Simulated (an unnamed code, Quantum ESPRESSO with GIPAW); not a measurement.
## CsCdCl3: NMR parameters from first principles

The task is to compute NMR shifts of CsCdCl3 site by site and to simulate its spectra.

Main program and level: Quantum ESPRESSO with GIPAW 8.0dev (patched build); DFT, LDA, plane-wave PAW (pslibrary 1.0.0 recipes), scalar-relativistic, GIPAW; a patched development version of the program.

The database entry behind the starting cell is an old determination (1928), so it need not match the best structure at ambient conditions.

**1. The starting structure**

Symmetry: Pm-3m, No. 221, cubic system. Conventional cell: a = 5.112 Å, b = 5.112 Å, c = 5.112 Å, α = 90.00°, β = 90.00°, γ = 90.00°. Cs has 12 Cl at 3.61 Å nearest. Nearest to Cd lie 6 Cl at 2.56 Å. Nearest to Cl lie 2 Cd at 2.56 Å and 4 Cs at 3.61 Å. Farther neighbours and most contacts between anions are not listed.

The cell is an entry of the Crystallography Open Database; it need not be the form that is stable at ambient conditions.

This structure had its atoms and cell relaxed beforehand (DFT, LDA, plane-wave PAW, default files (PAW set soft_2), scalar-relativistic, the unnamed code), starting from the database entry, since shieldings follow bond lengths closely.

**2. Self-consistent run**

First the ground state. The response equations take the occupied wavefunctions as exact, so conv_thr is set much tighter than for an energy. No empty states are asked for: the response is solved without them. The mesh has a spacing of 0.31 Å⁻¹ at most. The PAW files were made with ld1.x from the pslibrary 1.0.0 recipes, with GIPAW reconstruction switched on.

Contents of scf.in:

```
&control
  calculation = 'scf'
  prefix = 'x'
  outdir = './tmp/'
  pseudo_dir = './'
/
&system
  ibrav = 0
  nat = 5
  ntyp = 3
  ecutwfc = 55
  ecutrho = 640
  nbnd = 21
/
&electrons
  conv_thr = 1.0d-10
  mixing_beta = 0.7
  electron_maxstep = 100
/
ATOMIC_SPECIES
  Cs 132.905 Cs.lda-spn-kjpaw_psl.1.0.0-gipaw.UPF
  Cd 112.414 Cd.lda-n-kjpaw_psl.1.0.0-gipaw.UPF
  Cl 35.450 Cl.lda-n-kjpaw_psl.1.0.0-gipaw.UPF
CELL_PARAMETERS angstrom
  5.11214370 -0.00000000 -0.00000000
  -0.00000000 5.11214370 -0.00000000
  0.00000000 -0.00000000 5.11214370
ATOMIC_POSITIONS crystal
  Cs 0.00000000 0.00000000 -0.00000000
  Cd 0.50000000 0.50000000 0.50000000
  Cl 0.50000000 0.50000000 0.00000000
  Cl 0.50000000 0.00000000 0.50000000
  Cl 0.00000000 0.50000000 0.50000000
K_POINTS automatic
  4 4 4 0 0 0
```

Launch:

```
$ mpirun -np 2 pw.x -nk 2 -in scf.in > scf.out
```

The program printed:

```text
[...]
as large as its charge; the limit is 4.5
     Functions over the limit replaced by smooth ones with the moment of the charge, as mend_augmentation asks: 3
[...]
as large as its charge; the limit is 4.5
     Functions over the limit replaced by smooth ones with the moment of the charge, as mend_augmentation asks: 1
     This moves results (see INPUT_PW). Waves and levels in the save fit builds from 8.0dev_s219 on
     using ibrav=0 with symmetry is DISCOURAGED, use correct ibrav instead

     bravais-lattice index     =            0
     lattice parameter (alat)  =       9.6606  a.u.
     unit-cell volume          =     901.5831 (a.u.)^3
     number of atoms/cell      =            5
     number of atomic types    =            3
     number of electrons       =        42.00
     number of Kohn-Sham states=           21
     kinetic-energy cutoff     =      55.0000  Ry
     charge density cutoff     =     640.0000  Ry
     scf convergence threshold =      1.0E-10
     mixing beta               =       0.7000
     number of iterations used =            8  plain     mixing
     Exchange-correlation= SLA-PZ-NOGX-NOGC
                           (   1   1   0   0   0   0   0)
[...]
Cs                9.00   132.90500     Cs( 1.00)
     Cd               12.00   112.41400     Cd( 1.00)
     Cl                7.00    35.45000     Cl( 1.00)

     48 Sym. Ops., with inversion, found
[...]
number of k points=    10
[...]
Dense  grid:   246033 G-vectors     FFT dimensions: (  80,  80,  80)

     Smooth grid:    49557 G-vectors     FFT dimensions: (  45,  45,  45)

     Initial potential from superposition of free atoms

     starting charge      41.9636, renormalised to      42.0000
     Starting wfcs are   26 randomized atomic wfcs

     Self-consistent Calculation

     iteration #  1     ecut=    55.00 Ry     beta= 0.70
     Davidson diagonalization with overlap
     ethr =  1.00E-02,  avg # of iterations =  1.1

     Threshold (ethr) on eigenvalues was too large:
     Diagonalizing with lowered threshold

     Davidson diagonalization with overlap
     ethr =  3.13E-04,  avg # of iterations =  5.0

     total energy              =   -1005.56902396 Ry
     estimated scf accuracy    <       0.09971395 Ry

     iteration #  2     ecut=    55.00 Ry     beta= 0.70
     Davidson diagonalization with overlap
     ethr =  2.37E-04,  avg # of iterations =  4.1

     total energy              =   -1005.60934805 Ry
     estimated scf accuracy    <       0.01365521 Ry

     iteration #  3     ecut=    55.00 Ry     beta= 0.70
[...]
total energy              =   -1005.61338319 Ry
     estimated scf accuracy    <       0.00160792 Ry

[...]
total energy              =   -1005.61482487 Ry
[...]
iteration # 15     ecut=    55.00 Ry     beta= 0.70
     Davidson diagonalization with overlap
     ethr =  1.71E-12,  avg # of iterations =  5.5

     total energy              =   -1005.61482487 Ry
     estimated scf accuracy    <          1.1E-10 Ry

     iteration # 16     ecut=    55.00 Ry     beta= 0.70
     Davidson diagonalization with overlap
     ethr =  2.50E-13,  avg # of iterations =  4.6

     End of self-consistent calculation
     [one-electron energies left out]

!    total energy              =   -1005.61482487 Ry
     total all-electron energy =    -29502.812787 Ry
     estimated scf accuracy    <          5.9E-11 Ry

     The total energy is the sum of the following terms:
     one-electron contribution =     -58.08667923 Ry
     hartree contribution      =      56.32606962 Ry
     xc contribution           =     -76.25408051 Ry
     ewald contribution        =    -172.71241526 Ry
     one-center paw contrib.   =    -754.88771950 Ry

     convergence has been achieved in  16 iterations
[...]
JOB DONE.
```

It converged in 16 cycles to an estimated accuracy of 6e-11 Ry, on 10 irreducible k-points.

**3. Shieldings**

The job finds the current that a weak uniform field induces (applied as a long wave, q_gipaw) and the field that this current makes at each nucleus. On atoms with p or d valence electrons much of the paramagnetic part arises close to the nucleus, where the PAW partial waves rebuild the true states. pawproj makes the reconstruction use the PAW data sets' own projectors.

Contents of nmr.in:

```
&inputgipaw
  job = 'nmr'
  prefix = 'x'
  tmp_dir = './tmp/'
  restart_mode = 'from_scratch'
  verbosity = 'low'
  q_gipaw = 0.01
  spline_ps = .true.
  conv_threshold = 1.0d-14
  use_nmr_macroscopic_shape = .false.
  pawproj(1) = .true.
  pawproj(2) = .true.
  pawproj(3) = .true.
/
```

Launch:

```
$ mpirun -np 2 gipaw.x -in nmr.in > nmr.out
```

The program printed:

```text
[banner, memory and clock lines left out]
[a note of our patched build left out]

     Parallelizing q-star over 1 images

     IMPORTANT: XC functional enforced from input :
     Exchange-correlation= PZ
                           (   1   1   0   0   0   0   0)
     Any further DFT definition will be discarded
     Please, verify this is what you really want

     In Cs.lda-spn-kjpaw_psl.1.0.0-gipaw.UPF the largest augmentation function (projectors 1 and 5, L = 1) is 16.7 times
     as large as its charge; the limit is 4.5
     Functions over the limit replaced by smooth ones with the moment of the charge, as in the saved run: 3

     In Cd.lda-n-kjpaw_psl.1.0.0-gipaw.UPF the largest augmentation function (projectors 1 and 4, L = 1) is 15.0 times
     as large as its charge; the limit is 4.5
     Functions over the limit replaced by smooth ones with the moment of the charge, as in the saved run: 1
[...]
projs nearly linearly dependent: l=0  n1,n2= 2, 3  s=  0.99605075
[...]
alpha_pv=     38.1758 eV

     spline_ps is .false., expect some extrapolation errors

     q-space interpolation up to    66.00 Rydberg

     GIPAW job: nmr
     NMR macroscopic correction: no
[...]
Computing the magnetic susceptibility     isolve=0    ethr=  0.1000E-13
     Starting from scratch
     k-point #    1 of    10      pool #  1
[...]
End of magnetic susceptibility calculation

     f-sum rule (1st term):
           -43.9278          0.0000          0.0000
             0.0000        -43.9278          0.0000
             0.0000          0.0000        -43.9278

     f-sum rule (2nd term):
             0.0334          0.0000          0.0000
             0.0000          0.0334          0.0000
             0.0000          0.0000          0.0334

     f-sum rule (should be   -43.8795):
           -43.8944          0.0000          0.0000
             0.0000        -43.8944          0.0000
             0.0000          0.0000        -43.8944

[... susceptibilities left out ...]
     Contributions to the NMR chemical shifts: -------------------------------

     Macroscopic shape contribution in ppm:                    0.00
             0.0000          0.0000          0.0000
             0.0000          0.0000          0.0000
             0.0000          0.0000          0.0000

     Core contribution in ppm:

     Atom  1  Cs  pos: (  0.000000  0.000000 -0.000000)  core sigma:        5981.38
     Atom  2  Cd  pos: (  0.500000  0.500000  0.500000)  core sigma:        4797.39
     Atom  3  Cl  pos: (  0.500000  0.500000  0.000000)  core sigma:        1048.51
     Atom  4  Cl  pos: (  0.500000  0.000000  0.500000)  core sigma:        1048.51
     Atom  5  Cl  pos: (  0.000000  0.500000  0.500000)  core sigma:        1048.51

     Bare contribution in ppm:

     Atom  1  Cs  pos: (  0.000000  0.000000 -0.000000)  bare sigma:         104.09
[...]
Atom  2  Cd  pos: (  0.500000  0.500000  0.500000)  bare sigma:          63.94
[...]
Atom  3  Cl  pos: (  0.500000  0.500000  0.000000)  bare sigma:          59.78
[...]
Atom  4  Cl  pos: (  0.500000  0.000000  0.500000)  bare sigma:          59.78
[...]
Atom  5  Cl  pos: (  0.000000  0.500000  0.500000)  bare sigma:          59.78
[...]
Diamagnetic contribution in ppm:

     Atom  1  Cs  pos: (  0.000000  0.000000 -0.000000)  dia sigma:         -36.26
[...]
Atom  2  Cd  pos: (  0.500000  0.500000  0.500000)  dia sigma:          90.54
[...]
Atom  3  Cl  pos: (  0.500000  0.500000  0.000000)  dia sigma:          -7.71
[...]
Atom  4  Cl  pos: (  0.500000  0.000000  0.500000)  dia sigma:          -7.71
[...]
Atom  5  Cl  pos: (  0.000000  0.500000  0.500000)  dia sigma:          -7.71
[...]
Paramagnetic contribution in ppm:

     Atom  1  Cs  pos: (  0.000000  0.000000 -0.000000)  para sigma:       -2879.69
[...]
Atom  2  Cd  pos: (  0.500000  0.500000  0.500000)  para sigma:        1055.24
[...]
Atom  3  Cl  pos: (  0.500000  0.500000  0.000000)  para sigma:        -528.49
[...]
Atom  4  Cl  pos: (  0.500000  0.000000  0.500000)  para sigma:        -528.49
[...]
Atom  5  Cl  pos: (  0.000000  0.500000  0.500000)  para sigma:        -528.49
[...]
Paramagnetic US occ-occ contribution in ppm:

     Atom  1  Cs  pos: (  0.000000  0.000000 -0.000000)  para_oo sigma:          -1.33
[...]
Atom  2  Cd  pos: (  0.500000  0.500000  0.500000)  para_oo sigma:          -6.08
[...]
Atom  3  Cl  pos: (  0.500000  0.500000  0.000000)  para_oo sigma:          -4.01
[...]
Atom  4  Cl  pos: (  0.500000  0.000000  0.500000)  para_oo sigma:          -4.01
[...]
Atom  5  Cl  pos: (  0.000000  0.500000  0.500000)  para_oo sigma:          -4.01
[...]
Paramagnetic US L_R Q_R contribution in ppm:

     Atom  1  Cs  pos: (  0.000000  0.000000 -0.000000)  para_lq sigma:        2174.30
[...]
Atom  2  Cd  pos: (  0.500000  0.500000  0.500000)  para_lq sigma:       -2635.04
[...]
Atom  3  Cl  pos: (  0.500000  0.500000  0.000000)  para_lq sigma:         166.12
[...]
Atom  4  Cl  pos: (  0.500000  0.000000  0.500000)  para_lq sigma:         166.12
[...]
Atom  5  Cl  pos: (  0.000000  0.500000  0.500000)  para_lq sigma:         166.12
[...]
Total NMR chemical shifts in ppm: ---------------------------------------
     (adopting the Simpson convention for anisotropy and asymmetry)-----------

     Atom  1  Cs  pos: (  0.000000  0.000000 -0.000000)  Total sigma:        5342.50
          5342.4975          0.0000          0.0000
             0.0000       5342.4975          0.0000
            -0.0000          0.0000       5342.4975

     Cs      1    anisotropy:      0.00    eta:    0.0000
[...]
Atom  2  Cd  pos: (  0.500000  0.500000  0.500000)  Total sigma:        3365.98
          3365.9806         -0.0000         -0.0000
             0.0000       3365.9806          0.0000
            -0.0000          0.0000       3365.9806

     Cd      2    anisotropy:     -0.00    eta:    0.0000
[...]
Atom  3  Cl  pos: (  0.500000  0.500000  0.000000)  Total sigma:         734.20
           689.2378          0.0000          0.0000
            -0.0000        689.2378          0.0000
            -0.0000          0.0000        824.1211

     Cl      3    anisotropy:    134.88    eta:    0.0000
[...]
Atom  4  Cl  pos: (  0.500000  0.000000  0.500000)  Total sigma:         734.20
[... its tensor is left out ...]
     Atom  5  Cl  pos: (  0.000000  0.500000  0.500000)  Total sigma:         734.20
[... its tensor is left out ...]
```

The f-sum rule is met to 0.015 of 43.9 (0.03 %). Converged shieldings require that this miss be small, but a small miss does not prove them. This build smooths some augmentation functions of the files as it reads them, which, it says, moves results; by how much was not measured here.

From the symmetric part of each tensor, with principal values σ11 ≤ σ22 ≤ σ33: σ_iso is their mean, the span is σ33 − σ11 and the skew 3(σ_iso − σ22)/span. (gipaw.x prints an anisotropy in another convention.)

| site | atom no. | atoms in cell | σ_iso (ppm) | span (ppm) | skew |
| --- | --- | --- | --- | --- | --- |
| Cs | 1 | 1 | 5342 | 0 | - |
| Cd | 2 | 1 | 3366 | 0 | - |
| Cl | 3 | 3 | 734.2 | 134.9 | 1.00 |

The macroscopic shape term is switched off. For a spherical sample the valence susceptibility of this run would add about 12 ppm to every site, a rough estimate, since the susceptibility converges slowly and lacks part of the PAW terms. Differences within the crystal don't depend on it, but shieldings of different compounds can't be compared to better than a few ppm without it.

Cs and Cd sit on cubic site symmetry, where the tensor must be isotropic. An axis of order three or more runs through Cl, so two principal values coincide and the skew is ±1. In this run the largest span is that of Cl (site symmetry 4/mmm), with principal values 689.2, 689.2 and 824.1 ppm.

How the isotropic values are made up (ppm). The core part is that of the free atom's core; bare is the current of the smooth valence states; the last two are what the PAW spheres add to the diamagnetic and the paramagnetic current:

| site | core | bare | reconstruction, dia | reconstruction, para |
| --- | --- | --- | --- | --- |
| Cs | 5981.4 | 104.1 | -36.3 | -706.7 |
| Cd | 4797.4 | 63.9 | 90.5 | -1585.9 |
| Cl | 1048.5 | 59.8 | -7.7 | -366.4 |

**4. Field gradients**

35Cl has a quadrupole moment, which couples to the field gradient and broadens the lines. The gradient is a property of the ground-state density and needs no response; it is taken from a second code that counts the whole PAW charge. C_Q = eQV_zz/h, with Q = -0.08112 barn for 35Cl.

This step: DFT, LDA, plane-wave PAW, default files (PAW set soft_2), scalar-relativistic, field gradients (unnamed code), on the same atoms.

Contents of input.yaml:

```yaml
crystal:
  lattice:
    - [5.1121436993, 0.0, 0.0]
    - [0.0, 5.1121436993, 0.0]
    - [0.0, 0.0, 5.1121436993]
  atoms:
    - { symbol: Cs, position: [0.0, 0.0, 0.0] }
    - { symbol: Cd, position: [0.5, 0.5, 0.5] }
    - { symbol: Cl, position: [0.5, 0.5, 0.0] }
    - { symbol: Cl, position: [0.5, 0.0, 0.5] }
    - { symbol: Cl, position: [0.0, 0.5, 0.5] }
kpoints:
  mp_grid: { grid: [4, 4, 4] }
scf:
  occupations: { method: fixed }
hamiltonian:
  xc: lda
output:
  forces: false
  stress: false
  efg: { quadrupole_moments_barn: { Cs: -0.00343, Cl: -0.08112 } }
```

Launch:

```
$ dft run input.yaml --threads 2 --pin off --max-ram 4096MiB --backend cpu --events-out ev --progress --plain --runs-dir out
```

The program printed:

```text
[... set-up, SCF cycles and energies left out ...]
--- PAW observables at the nuclei: V_zz in 10²¹ V/m², potentials from the cell's mean, atoms counted from 1 ---
  atom   1  Cs V_zz =    +0.000000   η = 0.0000   by run symmetry: forbidden   C_q = -0.0000 MHz
  atom   2  Cd V_zz =    -0.000000   η = 0.0000   by run symmetry: forbidden
  atom   3  Cl V_zz =   +13.846991   η = 0.0000   by run symmetry: allowed   C_q = -27.1605 MHz
  atom   4  Cl V_zz =   +13.846991   η = 0.0000   by run symmetry: allowed   C_q = -27.1605 MHz
  atom   5  Cl V_zz =   +13.846991   η = 0.0000   by run symmetry: allowed   C_q = -27.1605 MHz
[the lines on potentials at the nuclei are left out]
```

Run time: 3.7 s. Hardware: 2 threads; peak memory 0.45 GiB.

The same from gipaw.x, job efg, which warns that it leaves out the neighbours' augmentation charge. V_zz in 10²¹ V/m²:

| site | unnamed code | gipaw.x | η_Q, first | η_Q, second |
| --- | --- | --- | --- | --- |
| Cl | 13.847 | 15.061 | 0.00 | 0.00 |

Gradients over 0.05 agree within 9 %.

The coupling of 35Cl on Cl (spin 3/2, C_Q -27.16 MHz) is strong: ν_Q = 3C_Q/[2I(2I−1)] reaches 35 % of the Zeeman splitting at 9.4 T. Second-order theory fails there; such lines are recorded static at high field, or by NQR.

**5. From shieldings to shifts**

A shielding is counted from the bare nucleus and a shift from a reference compound, with the opposite sign. A fitted line does better than one reference, as its slope takes up part of the functional's error.

Shifts follow from reference lines fitted to measured solids with this functional and these files. 35Cl: δ = (871.2 − σ) / 1.109, zero at aqueous Cl-, fitted to 4 measured values, from AlCl3, CuCl, KCl and NaCl, with a scatter of 3.1 ppm r.m.s., on σ without the shape term. Kinds of site that fitted badly were split off after the misses were seen, so the scatter is that of the points kept.

Covalently bonded atoms count as neighbours within 1.18 times the sum of their radii. Otherwise a cation's neighbours lie within 1.2 times its shortest bond (1.3 for large cations, each anion's radius taken off where they differ), and an anion's are the cations that count it.

| site | atom no. | atoms in cell | surroundings | bonds (Å) | δ_iso (ppm) | C_Q (MHz) | η_Q |
| --- | --- | --- | --- | --- | --- | --- | --- |
| Cs | 1 | 1 | CsCl12 | 3.615 | - | 0.00 | 0.00 |
| Cd | 2 | 1 | CdCl6 | 2.556 | - | - | - |
| Cl | 3 | 3 | bound to Cd2Cs4 | 2.56 to 3.61 | 123.5 | -27.2 | 0.00 |

Simulated spectrum: 35Cl static powder, 9.4 T (39.3 MHz), central transition to second order, lines broadened by 1248 ppm; rigid lattice, with dipolar and J couplings and satellite transitions left out.

δ (ppm), intensity and a bar:
```
    30086       0.00 
    27685       0.00 
    25285       0.01 
    22885       0.42 #############
    22147       0.71 #####################
    20669       0.41 ############
    18269       0.27 ########
    15869       0.22 #######
    13654       0.19 ######
    11253       0.17 #####
     8853       0.16 #####
     6638       0.15 #####
     4237       0.14 ####
     1837       0.14 ####
     -563       0.17 #####
    -2779       0.18 #####
    -5179       0.18 #####
    -7579       0.18 #####
    -9795       0.18 #####
   -12195       0.18 #####
   -14595       0.19 ######
   -16811       0.19 ######
   -19211       0.20 ######
   -21611       0.21 ######
   -24011       0.22 ######
   -26227       0.23 #######
   -28627       0.25 #######
   -31027       0.28 ########
   -33243       0.32 #########
   -35643       0.39 ############
   -38043       0.61 ##################
   -39336       1.00 ##############################
   -40259       0.43 #############
   -42659       0.01 
   -45059       0.00 
   -47275       0.00
```

Most prominent maxima (ppm: height): 22147: 0.71, -39336: 1.00.

**6. Other settings and structures**

Each row names what was changed: the structure as given shows what the relaxation did.

Changes of σ_iso (ppm) against the run above (LDA, cutoffs 55 and 640 Ry, mesh 4×4×4).

| run | f-sum miss | Cs | Cd | Cl |
| --- | --- | --- | --- | --- |
| structure as given | 0.017 | +59.6 | +101.7 | -5.1 |

**7. Summary of results**

```
35Cl shift                         : 123.5 ppm
35Cl size of C_Q                   : 27.16 MHz
133Cs shielding without shape term : 5342 ppm
113Cd shielding without shape term : 3366 ppm
```

What this shows: 35Cl has one site (bound to Cd2Cs4), with isotropic shift 123.5 ppm and C_Q -27.16 MHz. A finer mesh and a higher cutoff were not carried through on these files. Spin-orbit coupling is missing, which matters for Cs. The scalar-relativistic files are used with non-relativistic response operators, which weighs most on the heavy atoms' own shieldings. This build of gipaw.x prints that it is not audited and that its numbers are no references by themselves. It also reports spline_ps as false although the input sets it; why was not traced. Without spin-orbit coupling, gradients at and beside the heavy atoms are unsure. pw.x warned of eigenvalues not converged in some cycles of 1 ground-state run, which then met the threshold. 2 further runs of this session failed or came with warnings and are not shown (2 cut off at the time limit).

[Banner, clock, file and message-heading lines were taken out of the pw.x and gipaw.x logs.]

[Logs are printed without paths, hosts, clocks, repeated set-up lines and the standing remarks that a program may print on its own settings, such as how far it seeks lower states.]

[Hosts, paths, dates, database ids (printed as entryN), source tags and the programs' standing remarks are cut or masked in the printed files.]

[Where no reference line passes its bar on scatter, no shift is given, so a measured shift of this compound may stand uncompared.]
